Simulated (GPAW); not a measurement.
# SiO2 (Stishovite): convergence and level of theory in optics, part 2 of 2

How far do the settings move the optical read-outs of SiO2 (Stishovite)?

GPAW 26.7.0; DFT, PBE, plane-wave PAW (GPAW data sets), scalar-relativistic, RPA, optical limit.

So far. Step 6 (ALDA kernel): The Im ε, E ∥ x (base run) has a distinct peak at 12.3 eV.  Step 7 (ALDA kernel with scissors of 0.5 eV): ε∞ goes from 3.26 to 3.23, at about the same cost with the bands' step included (this step alone took 38 s, against 33 s). Kernel and scissors change together here, so their effects are mixed.

### 8. ALDA kernel with scissors of 1 eV

Contents of df.py:

```python
from gpaw.response.df import DielectricFunction

df = DielectricFunction('full.gpw', frequencies={'type': 'nonlinear', 'domega0': 0.03, 'omega2': 8},
                        ecut=70,
                        eta=0.12,
                        nbands=43,
                        eshift=1,
                        txt='df.txt')
for direction in ['x', 'z']:
    df.get_dielectric_function(xc='ALDA', direction=direction, filename=f'df_{direction}.csv')
```

Launch:

```console
> OMP_NUM_THREADS=1 python df.py
```

It took 38 s on 1 thread of Arm Neoverse V1, shared host; peak memory 0.57 GiB.

Numbers from this step:

| Property | Result |
| --- | --- |
| electronic dielectric constant ε∞, mean over x, y and z (by symmetry where fewer were run) | 3.155 |

The runs together, line E ∥ x. The Im ε, E ∥ x by photon energy; read off at these points:

```
photon energy (eV)  base run  ALDA kernel with scissors of 1 eV
             0.000         0                                  0
             0.250    7.5e-4                             6.0e-4
             0.500   0.00150                            0.00120
             0.750   0.00225                            0.00180
             1.000   0.00303                            0.00241
             1.250   0.00382                            0.00304
             1.500   0.00464                            0.00368
             1.750   0.00549                            0.00434
             2.000   0.00637                            0.00502
             2.250   0.00730                            0.00573
             2.500   0.00829                            0.00648
             2.750   0.00934                            0.00726
             3.000    0.0105                            0.00808
             3.250    0.0117                            0.00896
             3.500    0.0130                            0.00989
             3.750    0.0145                             0.0109
             4.000    0.0162                             0.0120
             4.250    0.0181                             0.0132
             4.500    0.0202                             0.0145
             4.750    0.0228                             0.0160
             5.000    0.0259                             0.0176
             5.250    0.0297                             0.0195
             5.500    0.0349                             0.0216
             5.750    0.0429                             0.0242
             6.000    0.0599                             0.0273
             6.250    0.0932                             0.0311
             6.500     0.190                             0.0364
             6.750     0.292                             0.0444
             7.000     0.425                             0.0616
             7.250     0.565                             0.0952
             7.500     0.710                              0.193
             7.750     0.631                              0.297
             8.000     0.677                              0.433
             8.250     0.759                              0.574
             8.500     0.843                              0.703
             8.750      1.05                              0.640
             9.000      1.16                              0.688
             9.250      1.65                              0.769
             9.500      1.98                              0.865
             9.750      2.17                               1.06
            10.000      2.28                               1.20
            10.250      2.47                               1.69
            10.500      2.64                               1.99
            10.750      2.31                               2.17
            11.000      2.14                               2.24
            11.250      2.47                               2.38
            11.500      2.72                               2.47
            11.750      3.25                               2.18
            12.000      3.97                               2.11
            12.250      4.44                               2.48
            12.342      4.50                               2.73
            12.500      4.23                               2.77
            12.750      4.39                               3.36
            13.000      3.93                               4.12
            13.250      4.01                               4.58
            13.339      4.14                               4.62
            13.500      4.14                               4.35
            13.750      4.17                               4.50
```

ε∞ goes from 3.26 to 3.15, at about the same cost with the bands' step included (this step alone took 38 s, against 33 s). Kernel and scissors change together here, so their effects are mixed.

### 9. The ladder

Times include the step that made the bands; memory is that of the last step alone.

Times are for 1 thread of Arm Neoverse V1, shared host. The series side by side:

```
no.                                  run  electronic dielectric constant ε∞, mean over x, y and z (by symmetry where fewer were run)     time  memory (GiB)
  1             dielectric function, RPA                                                                                       3.260    4 min          0.31
  2                     scissors of 2 eV                                                                                       2.986    4 min          0.31
  3                     scissors of 3 eV                                                                                       2.874    4 min          0.31
  4                          ALDA kernel                                                                                       3.306  4.1 min          0.57
  5  ALDA kernel with scissors of 0.5 eV                                                                                       3.228  4.1 min          0.57
  6    ALDA kernel with scissors of 1 eV                                                                                       3.155  4.1 min          0.57
```

### 10. Summary of results

- electronic dielectric constant ε∞, mean over x, y and z (by symmetry where fewer were run) (RPA): 3.26

ε∞ moves most in “scissors of 3 eV” (-12 %), “scissors of 2 eV” (-8 %) and “ALDA kernel with scissors of 1 eV” (-3 %). On the mesh the gap is 5.66 eV and the least direct gap 5.66 eV. Across the runs of step 9 the electronic dielectric constant ε∞, mean over x, y and z (by symmetry where fewer were run) runs from 2.87 (scissors of 3 eV) to 3.31 (ALDA kernel). In the base spectrum excitons and phonon-assisted transitions are missing; PBE gaps are as a rule too small, which pulls the onset down and ε∞ up. The sum runs over mesh points, so small or evenly spaced maxima can still be ripples of the mesh. In this version of GPAW the matrix elements of the optical limit are incomplete, which can lower ε − 1 by up to a tenth where first-row anions or d states rule, and shift it by more in d metals.

[Machine, clock and banner lines and Python warnings are left out of the logs.]

[Logs are printed without paths, hosts, clocks, repeated set-up lines and the standing remarks that a program may print on its own settings, such as how far it seeks lower states.]

[Hosts, paths, dates, database ids (printed as entryN), source tags and the programs' standing remarks are cut or masked in the printed files.]
